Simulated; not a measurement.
# The complex V_P-Be_B in BP (F-43m) at charge +2, part 2 of 2

Aim: the structure, spin and electronic states of V_P-Be_B in BP (F-43m) with charge +2. The model is a cell of 54 host atoms with 1 site emptied and Be put on another atom's site.

Plane-wave PAW DFT, r2SCAN; relaxation and single points of a defect supercell at fixed charge in a uniform background.

So far: Set-up; Relaxing the atoms, r2SCAN.

### Step 3. Single point on the relaxed structure

Level of this step: plane-wave PAW DFT, r2SCAN; single point of a charged defect supercell on the structure relaxed with r2SCAN; PAW set soft_1.

This run also reports how far each state near the gap is spread.

The input, qp2.point/input.yaml:

```yaml
crystal:
  checkpoint: "../qp2.relax.run"
  host: checkpoint
total_charge: 2
basis:
  ecutwfc: 500
  xc_grid: 2
hamiltonian:
  xc: r2scan
  pseudopotentials: { kind: paw, paw: { folder: soft_1 } }
kpoints:
  mp_grid: { grid: [2, 2, 2], shift: [0.5, 0.5, 0.5] }
scf:
  occupations: { method: fixed }
  max_iter: 60
output:
  forces: true
  eigenvalues: true
  charged_corrections:
    epsilon: 9.31
    static_epsilon: 9.42
    defect_position: [0.291667, 0.625, 0.625]
  eigenstates: { localisation: true }
  populations: true
checkpoint:
  read: "../qp2.relax.run"
  write: "../qp2.point.run"
  compress: false
  write_wavefunctions: false
  write_every: 100000
```

On the command line:

```sh
> dft run input.yaml --threads 4 --pin off --max-ram 7536MiB --backend cpu --events-out ev --progress --plain --runs-dir out
```

Numbers of over 12 decimals in the logs are rounded to 6 here.

The log of the run:

```text
[...]
crystal.checkpoint: the structure is that of <dir>, a `relax` run, at its step 11: its result, under r2scan at a charge of 2 e; 53 atoms read, 0 with a starting moment; crystal.structure_sha256 for this input is
[...]
Crystal: 53 atoms, lattice volume = 630.129 Å³
Basis set: ecut = 500 eV, 16049 PW (Γ), exchange–correlation on 144×144×144 points (8 copies of the dense FFT grid, shifted against one another)
Bands: 157, of which v1, the nominal top of the filled ones, is band 104 counted from 1 (103 counted from 0)
Symmetry: 1 space group operations
[...]
k-points: 4 of 8 (time reversal used)
[...]
SCF iter   1: F=—  HF=-23940.087695 eV  |F-HF|=—  |Δ(HF+E_count)|=         —  Δρ=6.93e-7  dr2=3.42e-9  dr2_τ=5.92e-11  ethr=5.21e-12  ⟨swp⟩=3.0  Hψ=1465  notcnv=0
[...]
SCF iter   2: F=-23940.087695 eV  HF=-23940.087695 eV  |F-HF|=7.97e-10  |Δ(HF+E_count)|=   1.14e-9  Δρ=4.50e-7  dr2=1.42e-9  dr2_τ=1.06e-11  ethr=1.64e-12  ⟨swp⟩=2.0  Hψ=1060  notcnv=0
SCF 1 converged in 2 iterations: F = -23940.087695 eV  dr2 = 1.42e-9
[...]
SCF converged after 2 iterations
Free energy (F): -23940.087695 eV
[...]
Internal energy: -23940.087695 eV  (E = F + TS)
E sigma→0 (E₀):  -23940.087695 eV
Fermi energy:    8.513217 eV
[...]
--- Forces (eV/Å), atoms counted from 1 ---
  atom   1  B     -0.00074784    -0.00256787     0.00128507
  atom   2  P      0.00415955     0.00374058    -0.00705786
  [... 3 atoms left out ...]
  atom   6  P      0.00089369    -0.00075432    -0.00003258
  [... 4 atoms left out ...]
  atom  11  P      0.00291382     0.00338998    -0.00191578
  [... 3 atoms left out ...]
  atom  15  P      0.00316097     0.01014727    -0.00824092
  atom  16  B      0.00221840     0.00570488     0.00200309
  [... 4 atoms left out ...]
  atom  21  P      0.00209142     0.00061515     0.00149032
  [... 5 atoms left out ...]
  atom  27  P      0.00872919     0.00237580    -0.00742635
  atom  28  B      0.00557942     0.00218989     0.00146799
  [... 3 atoms left out ...]
  atom  32  B      0.00336166     0.00046951     0.00196135
  [... 1 atom left out ...]
  atom  34  Be    -0.00679793    -0.00958718     0.00182001
  [... 12 atoms left out ...]
  atom  47  P     -0.00190777     0.00138949     0.00276017
  [... 6 atoms left out ...]
  max |Σ_I F_I| component: 4.17e-3 eV/Å
--- Charged-cell corrections in eV (Makov–Payne, q = +2.000 e, ε = 9.310 of the electrons, 9.420 with the ions) ---
[...]
E_corr1          = +1.042146  (monopole, q²α_M/2εL)
  F Makov-Payne    = n/a  (the rows are of the electrons' constant alone; dft place-levels tells what screens the charge)
[...]
--- Band table (eV) ---
[...]
[... further k-points left out ...]
--- Löwdin populations: 53 sites ---
  site symbol       q [e]
     0      B      3.6084
     1      P      4.2593
  [... 3 atoms left out ...]
     5      P      4.2636
  [... 4 atoms left out ...]
    10      P      4.8136
  [... 3 atoms left out ...]
    14      P      4.7716
    15      B      3.3633
  [... 4 atoms left out ...]
    20      P      4.2638
  [... 5 atoms left out ...]
    26      P      4.8014
    27      B      3.3595
  [... 3 atoms left out ...]
    31      B      3.3649
  [... 1 atom left out ...]
    33     Be      0.6054
  [... 12 atoms left out ...]
    46      P      4.2635
  [... 6 atoms left out ...]
  spilling = 0.009754 (of n_electrons = 208.000000)
```

The job ended after 24 s (4 threads of Arm Neoverse V1, shared host; peak memory 2.5 GiB; 92 s of CPU time).

States next to the filling edge at the first k-point, on the run's own zero (eigenstates.tsv). The participation number counts the atoms that a state is spread over, of 53; bands count from 0.

| spin | band | energy (eV) | occupation | participation | largest share on | share |
| --- | --- | --- | --- | --- | --- | --- |
| both | 98 | 7.355 | 2.00 | 43.0 | B10 | 0.04 |
| both | 99 | 7.664 | 2.00 | 45.6 | B9 | 0.04 |
| both | 100 | 7.814 | 2.00 | 34.0 | P11 | 0.07 |
| both | 101 | 7.846 | 2.00 | 34.4 | P15 | 0.08 |
| both | 102 | 8.103 | 2.00 | 12.7 | B16 | 0.15 |
| both | 103 | 8.513 | 2.00 | 33.8 | P11 | 0.06 |
| both | 104 | 8.607 | 0.00 | 32.4 | P15 | 0.07 |
| both | 105 | 10.434 | 0.00 | 10.8 | B32 | 0.24 |
| both | 106 | 10.436 | 0.00 | 11.0 | B28 | 0.26 |
| both | 107 | 10.844 | 0.00 | 50.4 | P4 | 0.03 |
| both | 108 | 10.895 | 0.00 | 45.3 | B28 | 0.05 |

Under r2SCAN at the first k-point of a 2×2×2 shifted mesh, the highest filled state is spread over 34 of 53 atoms, and the lowest empty one, 0.09 eV above it, is spread over 32 of 53 atoms.

Löwdin populations of the atoms near the centre, and their excess over far atoms of the same element, which can also hold differences between inequivalent host sites (the log counts sites from 0):

| atom | distance from the centre (Å) | electrons | excess |
| --- | --- | --- | --- |
| Be34 | 1.08 | 0.605 | - |
| P11 | 2.53 | 4.814 | 0.548 |
| P27 | 2.54 | 4.801 | 0.536 |
| P15 | 2.55 | 4.772 | 0.506 |
| B28 | 2.77 | 3.360 | -0.241 |
| B16 | 2.77 | 3.363 | -0.237 |
| B32 | 2.77 | 3.365 | -0.236 |
| P6 | 3.35 | 4.264 | -0.002 |

### Step 4. What came out

| Quantity | Value |
| --- | --- |
| charge | +2 |
| total moment | none, the run has no spin polarisation |
| energy gained in the first finished relaxation of this state as set up | 2.36 eV, from the randomly displaced start |
| largest displacement from the ideal sites | 0.32 Å |
| atoms nearest to the centre | Be 1.08, P 2.53, P 2.54, P 2.55, B 2.77, B 2.77, B 2.77 Å |
| highest filled state at the first k-point | spread over 34 of 53 atoms |
| lowest empty state at the first k-point | 0.09 eV above it, spread over 32 of 53 atoms |

At charge +2 the cell relaxes by 2.36 eV from its start (a figure that depends in part on that start) in its first finished relaxation; after the last one (r2SCAN) atoms stand up to 0.32 Å from the ideal sites; at the first k-point the highest filled state is spread over 34 of 53 atoms and the lowest empty one lies 0.09 eV above it. The energy fell by 2.364 eV from the randomly displaced start; against the sites as typed, B28 ends farthest off, by 0.32 Å, once the mean shift is taken out. Limits: r2SCAN makes the gap too small and tends to spread out bound carriers.

[Logs are printed without paths, hosts, clocks, repeated set-up lines and the standing remarks that a program may print on its own settings, such as how far it seeks lower states.]

[Hosts, paths, dates, database ids (printed as entryN), source tags and the programs' standing remarks are cut or masked in the printed files.]

[A defect's name tells the site on which it was built; relaxed atoms can leave that site.]

[For some hosts the program warned that the k-mesh of the response run may be too coarse for force constants and the static dielectric constant; such warnings are not shown here.]
